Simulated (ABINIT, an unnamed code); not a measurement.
**MgTl (Pm-3m): from the cell to the phonon bands**

How does MgTl (Pm-3m) vibrate, and is this structure a minimum?

Main program and level: ABINIT 10.8.3; DFT LDA, scalar-relativistic, plane waves, HGH norm-conserving pseudopotentials.

Report form: the programs' logs are mostly left out.

The database entry behind the starting cell differs from later determinations by our own check (0.1 to 0.3 % short, probably kX units), so it need not match the best structure at ambient conditions.

## Step 1: Set-up

The structure is cubic, space group Pm-3m (No. 221). Conventional cell: a = 3.570 Å, b = 3.570 Å, c = 3.570 Å, α = 90.00°, β = 90.00°, γ = 90.00°. Mg has 8 Tl at 3.09 Å nearest. Nearest to Tl lie 8 Mg at 3.09 Å. Farther neighbours are not listed.

Coordinates:

```cif
data_structure
_symmetry_space_group_name_H-M 'Pm-3m'
_symmetry_Int_Tables_number 221
_cell_length_a 3.5700
_cell_length_b 3.5700
_cell_length_c 3.5700
_cell_angle_alpha 90.000
_cell_angle_beta 90.000
_cell_angle_gamma 90.000
_cell_volume 45.50
loop_
_atom_site_label
_atom_site_type_symbol
_atom_site_symmetry_multiplicity
_atom_site_Wyckoff_symbol
_atom_site_fract_x
_atom_site_fract_y
_atom_site_fract_z
_atom_site_occupancy
Mg1 Mg 1 a 0.00000 0.00000 0.00000 1
Tl1 Tl 1 b 0.50000 0.50000 0.50000 1
```

## Step 2: Relaxing the cell and atoms

The harmonic expansion needs vanishing forces, and a free crystal bears no stress, so cell and atoms are brought to rest. Stress is more sensitive to the basis than forces are: the last 3 Ha under the cutoff are smoothed with ecutsm, and the cutoff is raised above that of the later runs.

The starting cell comes from a relaxation made beforehand in the unnamed code (LDA, PseudoDojo NC).

Contents of relax.abi:

```
# relaxation
ionmov 2
optcell 2
dilatmx 1.08
ntime 40
tolmxf 1.0d-05
tolvrs 1.0d-14
prtwf 0
prtden 0
chksymtnons 0

# basis, mesh and filling
ecut 38.0
ecutsm 3.0
ixc 7
ngkpt 10 10 10
nshiftk 1
shiftk 0.0 0.0 0.0
istwfk *1
occopt 6
tsmear 0.01
nband 8
nstep 100
diemac 1000000.0
prtebands 0
prtgsr 0
useylm 1

# cell and atoms
acell 3*1.0 Angstrom
rprim 
    3.569997529 0.0 0.0
    0.0 3.569997529 0.0
    0.0 0.0 3.569997529
ntypat 2
znucl 12 81
natom 2
typat 1 2
xred 
    0.0 0.0 0.0
    0.5 0.5 0.5
pp_dirpath "./pseudo"
pseudos "Mg.hgh, Tl.hgh"
```

Launch:

```sh
> OMP_NUM_THREADS=1 mpirun -n 4 abinit relax.abi > relax.log
```

The job ended (4 MPI ranks of AMD EPYC 9R45, shared host).

Relaxation path:

```
step  energy less that of the first step (eV)  largest force (eV/Å)  volume (Å³)
   1                                   0.0000                0.0000        45.50
   2                                  -0.0065                0.0000        45.11
   3                                  -0.0294                0.0000        42.04
   4                                  -0.0297                0.0000        42.36
   5                                  -0.0297                0.0000        42.33
```

| conventional cell, symmetrised | before | after | change |
| --- | --- | --- | --- |
| a (Å) | 3.570 | 3.485 | -2.4 % |
| b (Å) | 3.570 | 3.485 | -2.4 % |
| c (Å) | 3.570 | 3.485 | -2.4 % |
| volume (Å³/atom) | 22.75 | 21.17 | -7.0 % |

The relaxed structure:

```xyz
2
Lattice="3.4852 0.0000 0.0000 0.0000 3.4852 0.0000 0.0000 0.0000 3.4852" Properties=species:S:1:pos:R:3 pbc="T T T"
Mg    0.0000    0.0000    0.0000
Tl    1.7426    1.7426    1.7426
```

Read from the output:

- volume per atom: 21.17 Å³
- pressure: -2.90e-4 GPa
- gap on the k-mesh: 0 eV

The volume changes by -7.0 % from the cell with which this run began.

## Step 3: Ground state

The response is built on these wavefunctions, so the potential is converged far more tightly than an energy would need. Occupations are smeared.

Contents of gs.abi:

```
# ground state
tolvrs 1.0d-16
prtden 1
prtwf 1

# basis, mesh and filling
ecut 30.0
ixc 7
ngkpt 10 10 10
nshiftk 1
shiftk 0.0 0.0 0.0
istwfk *1
occopt 6
tsmear 0.01
nband 8
nstep 100
diemac 1000000.0
prtebands 0
prtgsr 0
useylm 1

# cell and atoms
acell 3*1.0 Angstrom
rprim 
    3.485161366 0.0 0.0
    0.0 3.485161366 0.0
    0.0 0.0 3.485161366
ntypat 2
znucl 12 81
natom 2
typat 1 2
xred 
    0.0 0.0 0.0
    0.5 0.5 0.5
pp_dirpath "./pseudo"
pseudos "Mg.hgh, Tl.hgh"
```

Launch:

```sh
> OMP_NUM_THREADS=1 mpirun -n 4 abinit gs.abi > gs.log
```

This step gave:

```yaml
pressure: -3.07e-4 GPa
```

The cell stands at -3.1e-4 GPa, close enough for phonons.

## Step 4: Zone-centre response

At q = 0 one unit cell holds all displacements. The response is solved for single atoms along the cell's directions, and symmetry skips those that follow from others. The crystal is treated as a metal, which screens a static field, so no field response is asked.

Contents of dfpt_gamma.abi:

```

# common to the responses
getwfk_filepath "gso_WFK"
kptopt 2
nqpt 1
qpt 0.0 0.0 0.0
asr 0
chneut 0

# displacements
rfphon 1
rfatpol 1 2
rfdir 1 1 1
tolvrs 1.0d-10
prtwf 0
prtpot 1

# basis, mesh and filling
ecut 30.0
ixc 7
ngkpt 10 10 10
nshiftk 1
shiftk 0.0 0.0 0.0
istwfk *1
occopt 6
tsmear 0.01
nband 8
nstep 100
diemac 1000000.0
prtebands 0
prtgsr 0
useylm 1

# cell and atoms
acell 3*1.0 Angstrom
rprim 
    3.485161366 0.0 0.0
    0.0 3.485161366 0.0
    0.0 0.0 3.485161366
ntypat 2
znucl 12 81
natom 2
typat 1 2
xred 
    0.0 0.0 0.0
    0.5 0.5 0.5
pp_dirpath "./pseudo"
pseudos "Mg.hgh, Tl.hgh"
```

Launch:

```sh
> OMP_NUM_THREADS=1 mpirun -n 4 abinit dfpt_gamma.abi > dfpt_gamma.log
```

Read from the output:

```yaml
largest_acoustic_frequency_at_the_zone_centre_before_the_sum_rule: -0.25 cm⁻¹
highest_optical_zone_centre_mode_no_lo_to_term: 160.8 cm⁻¹
lowest_optical_zone_centre_mode: 160.8 cm⁻¹
```

The acoustic modes at Γ come out as far as 0.2 cm⁻¹ from zero, where they should vanish, a small numerical error.

## Step 5: Linear response on the mesh

Linear response treats each wavevector of the 2×2×2 mesh in the unit cell; the first-order potentials are kept for the electron-phonon matrix elements.

Contents of dfpt_q.abi:

```
ndtset 3

# wavevectors
qpt1 0.5 0.0 0.0
qpt2 0.5 0.5 0.0
qpt3 0.5 0.5 0.5

# displacements
getwfk_filepath "gso_WFK"
getwfq_filepath "gso_WFK"
kptopt 3
nqpt 1
rfphon 1
rfatpol 1 2
rfdir 1 1 1
tolvrs 1.0d-10
prtwf 0
prtpot 1

# basis, mesh and filling
ecut 30.0
ixc 7
ngkpt 10 10 10
nshiftk 1
shiftk 0.0 0.0 0.0
istwfk *1
occopt 6
tsmear 0.01
nband 8
nstep 100
diemac 1000000.0
prtebands 0
prtgsr 0
useylm 1

# cell and atoms
acell 3*1.0 Angstrom
rprim 
    3.485161366 0.0 0.0
    0.0 3.485161366 0.0
    0.0 0.0 3.485161366
ntypat 2
znucl 12 81
natom 2
typat 1 2
xred 
    0.0 0.0 0.0
    0.5 0.5 0.5
pp_dirpath "./pseudo"
pseudos "Mg.hgh, Tl.hgh"
```

Launch:

```sh
> OMP_NUM_THREADS=1 mpirun -n 4 abinit dfpt_q.abi > dfpt_q.log
```

Hardware: 4 MPI ranks.

This step gave:

```
lowest mode on the q mesh (acoustic ones at the zone centre apart) : 26.91 cm⁻¹
```

Frequencies (cm⁻¹) before the sum rule at the irreducible wavevectors but Γ, which is solved apart; negative means imaginary. Frequencies by wavevector:

```
q (fractions)  star  mode 1  mode 2  mode 3  mode 4  mode 5  mode 6
      0.5 0 0     3   50.04   50.04   66.34   140.3   140.3   171.7
    0.5 0.5 0     3   26.91   26.91   59.15   152.7   197.6   197.6
  0.5 0.5 0.5     1   40.64   40.64   40.64   155.1   155.1   155.1
```

## Step 6: Interpolated phonon bands

anaddb transforms the dynamical matrices to force constants and back along the path; points of the mesh come back as solved, but for the sum rule and, in polar crystals, the LO-TO term at Γ; the rest is interpolation.

Contents of anaddb.abi:

```
ddb_filepath "all_DDB"
output_file "anaddb.abo"
outdata_prefix "anaddb"
ifcflag 1
ngqpt 2 2 2
nqshft 1
q1shft 0.0 0.0 0.0
asr 1
chneut 0
dipdip 0
dipquad 0
quadquad 0
enunit 0
eivec 0
nph1l 62
qph1l 
    0.0 0.0 0.0 1.0
    0.0 0.05 0.0 1.0
    0.0 0.1 0.0 1.0
    0.0 0.15 0.0 1.0
    0.0 0.2 0.0 1.0
    0.0 0.25 0.0 1.0
    0.0 0.3 0.0 1.0
    0.0 0.35 0.0 1.0
    0.0 0.4 0.0 1.0
    0.0 0.45 0.0 1.0
    0.0 0.5 0.0 1.0
    0.05 0.5 0.0 1.0
    0.1 0.5 0.0 1.0
    0.15 0.5 0.0 1.0
    0.2 0.5 0.0 1.0
    0.25 0.5 0.0 1.0
    0.3 0.5 0.0 1.0
    0.35 0.5 0.0 1.0
    0.4 0.5 0.0 1.0
    0.45 0.5 0.0 1.0
    0.5 0.5 0.0 1.0
    0.45 0.45 0.0 1.0
    0.4 0.4 0.0 1.0
    0.35 0.35 0.0 1.0
    0.3 0.3 0.0 1.0
    0.25 0.25 0.0 1.0
    0.2 0.2 0.0 1.0
    0.15 0.15 0.0 1.0
    0.1 0.1 0.0 1.0
    0.05 0.05 0.0 1.0
    0.0 0.0 0.0 1.0
    0.05 0.05 0.05 1.0
    0.1 0.1 0.1 1.0
    0.15 0.15 0.15 1.0
    0.2 0.2 0.2 1.0
    0.25 0.25 0.25 1.0
    0.3 0.3 0.3 1.0
    0.35 0.35 0.35 1.0
    0.4 0.4 0.4 1.0
    0.45 0.45 0.45 1.0
    0.5 0.5 0.5 1.0
    0.45 0.5 0.45 1.0
    0.4 0.5 0.4 1.0
    0.35 0.5 0.35 1.0
    0.3 0.5 0.3 1.0
    0.25 0.5 0.25 1.0
    0.2 0.5 0.2 1.0
    0.15 0.5 0.15 1.0
    0.1 0.5 0.1 1.0
    0.05 0.5 0.05 1.0
    0.0 0.5 0.0 1.0
    0.5 0.5 0.5 1.0
    0.5 0.5 0.45 1.0
    0.5 0.5 0.4 1.0
    0.5 0.5 0.35 1.0
    0.5 0.5 0.3 1.0
    0.5 0.5 0.25 1.0
    0.5 0.5 0.2 1.0
    0.5 0.5 0.15 1.0
    0.5 0.5 0.1 1.0
    0.5 0.5 0.05 1.0
    0.5 0.5 0.0 1.0
```

Contents of mrgddb.in:

```
all_DDB
merged
4
dfpt_gammao_DDB
dfpt_qo_DS1_DDB
dfpt_qo_DS2_DDB
dfpt_qo_DS3_DDB
```

Launch:

```sh
> mrgddb < mrgddb.in > mrgddb.log
> OMP_NUM_THREADS=1 anaddb anaddb.abi > anaddb.log
```

Hardware: 1 thread.

This step gave:

```
lowest frequency on the path : -14.66 cm⁻¹
```

Anaddb. The phonon branches at the labelled points (cm⁻¹):

```
    point  branch 1  branch 2  branch 3  branch 4  branch 5  branch 6
        Γ         0         0         0       161       161       161
  halfway        33        33        48       152       152       166
        X        50        50        66       140       140       172
  halfway        37        42        55       147       174       186
        M        27        27        59       153       198       198
  halfway       -12        45        60       149       164       175
        Γ         0         0         0       161       161       161
  halfway        37        37        45       166       168       168
        R        41        41        41       155       155       155
  halfway        25        31        57       159       169       182
        X        50        50        66       140       140       172
jump to R        41        41        41       155       155       155
  halfway        28        28        51       154       179       179
        M        27        27        59       153       198       198
```

The path dips to 15i cm⁻¹ between the solved wavevectors, whose modes are all real, so the dip may come from the interpolation.

## Step 7: Density of states

Sums over the zone need many more wavevectors than were solved, so the interpolation is sampled on a dense mesh.

Contents of anaddb.abi:

```
ddb_filepath "all_DDB"
output_file "anaddb.abo"
outdata_prefix "anaddb"
ifcflag 1
ngqpt 2 2 2
nqshft 1
q1shft 0.0 0.0 0.0
asr 1
chneut 0
dipdip 0
dipquad 0
quadquad 0
prtdos 2
ng2qpt 13 13 13
dosdeltae 4.5563e-06
ntemper 11
temperinc 100.0
tempermin 0.0
```

Launch:

```sh
> OMP_NUM_THREADS=1 anaddb anaddb.abi > anaddb.log
```

This step gave:

| Property | Result |
| --- | --- |
| share of modes beyond 3i cm⁻¹ on the dense interpolated mesh | 0.0033 |

The phonon density of states has structure finer than the step of the table below, so its rows give means over 10 cm⁻¹, whole bins alone (the curve runs from -30 to 228 cm⁻¹). Peaks (cm⁻¹: height): 26.0: 0.178, 55.0: 0.157, 153.0: 0.100, 172.0: 0.0739.

Tetrahedra. The phonon density of states by wavenumber; means over each step:

```csv
wavenumber (cm⁻¹),phonon density of states (1/cm⁻¹/cell)
-20,0
-10,0.00113
0,0.00511
10,0.00958
20,0.0317
30,0.0824
40,0.0498
50,0.0756
60,0.0478
70,3.2e-5
80,0
90,0
100,0
110,0
120,0
130,0
140,0.00507
150,0.0729
160,0.0685
170,0.0644
180,0.0630
190,0.0241
200,0.00112
210,0
```

## Step 8: The same in the unnamed code

The same cell goes through another code, with its own cutoff. The potentials differ.

This step: DFT LDA, scalar-relativistic, plane waves, PseudoDojo norm-conserving pseudopotentials (unnamed code).

Contents of input.yaml:

```yaml
crystal:
  lattice:
    - [3.4851613659, 0.0, 0.0]
    - [0.0, 3.4851613659, 0.0]
    - [0.0, 0.0, 3.4851613659]
  atoms:
    - { symbol: Mg, position: [0.0, 0.0, 0.0] }
    - { symbol: Tl, position: [0.5, 0.5, 0.5] }
kpoints:
  mp_grid: { grid: [10, 10, 10] }
hamiltonian:
  xc: lda
  pseudopotentials: { kind: nc, accuracy: standard }
scf:
  occupations: { method: methfessel_paxton, width: 0.27211 }
output:
  eigenvalues: true
phonons:
  method: dfpt
  qmesh: [2, 2, 2]
  temperatures: { t_max: 1000, t_step: 50 }
  qpath:
    path:
      - [[0.0, 0.0, 0.0], [0.0, 0.5, 0.0], [0.5, 0.5, 0.0], [0.0, 0.0, 0.0], [0.5, 0.5, 0.5], [0.0, 0.5, 0.0]]
      - [[0.5, 0.5, 0.5], [0.5, 0.5, 0.0]]
    npoints: 10
  electrical_resistivity: { temperatures: [77, 300], mesh: [20, 20, 20] }
```

Launch:

```sh
> dft run input.yaml --threads 4 --pin off --max-ram 8192MiB --backend cpu --events-out ev --progress --plain --runs-dir out
```

Run time: 57 s. Hardware: 4 threads; peak memory 1.6 GiB.

The run ended with an error: “electrical resistivity: the mode of lowest frequency at the wavevector [0.0000, 0.0500, 0.0500] is imaginary, -1.53 cm⁻¹ (written negative): every mode at the wavevectors of the force constants' own supercell is real, and this one”.

The phonons were solved, but the coupling sums need a stable lattice.

## Step 9: What came out

| Item | Value |
| --- | --- |
| space group after relaxation | Pm-3m |
| volume per atom | 21.2 Å³ |
| highest optical zone-centre mode (no LO-TO term) | 160.8 cm⁻¹ |
| q mesh | 2×2×2 |
| lowest mode on the q mesh (acoustic ones at the zone centre apart) | 26.9 cm⁻¹ |
| imaginary modes on the q mesh | none |

MgTl (Pm-3m) is dynamically stable on the 2×2×2 mesh; its spectrum reaches 198 cm⁻¹. At the LDA level the optical modes of MgTl (Pm-3m) at the zone centre lie at 161 cm⁻¹. The imaginary part of the path lies between the solved wavevectors, so it may come from the interpolation. These are harmonic frequencies at zero temperature: anharmonic shifts and linewidths and thermal expansion are left out. Spin-orbit coupling is left out, which can matter for the heavy elements here. The HGH files keep few electrons and have no core correction, which is cheap but rough for Mg and Tl. In a metal the frequencies hang on the k mesh and the smearing, most of all near Kohn anomalies. The runs are without spin polarisation, although the cell has an odd electron count or an open d or f shell, so a magnetic state was not tested. Electron-phonon sums were run after this but are left out, since no second program bore their λ out within 30 %; a λ that a log prints is not taken as a result. The q mesh stands for a supercell only 7.0 Å across, so branches between the solved wavevectors are rough.

[Host names and launcher messages were left out of these logs when they were recorded.]

[Logs are printed without paths, hosts, clocks, repeated set-up lines and the standing remarks that a program may print on its own settings, such as how far it seeks lower states.]

[Hosts, paths, dates, database ids (printed as entryN), source tags and the programs' standing remarks are cut or masked in the printed files.]
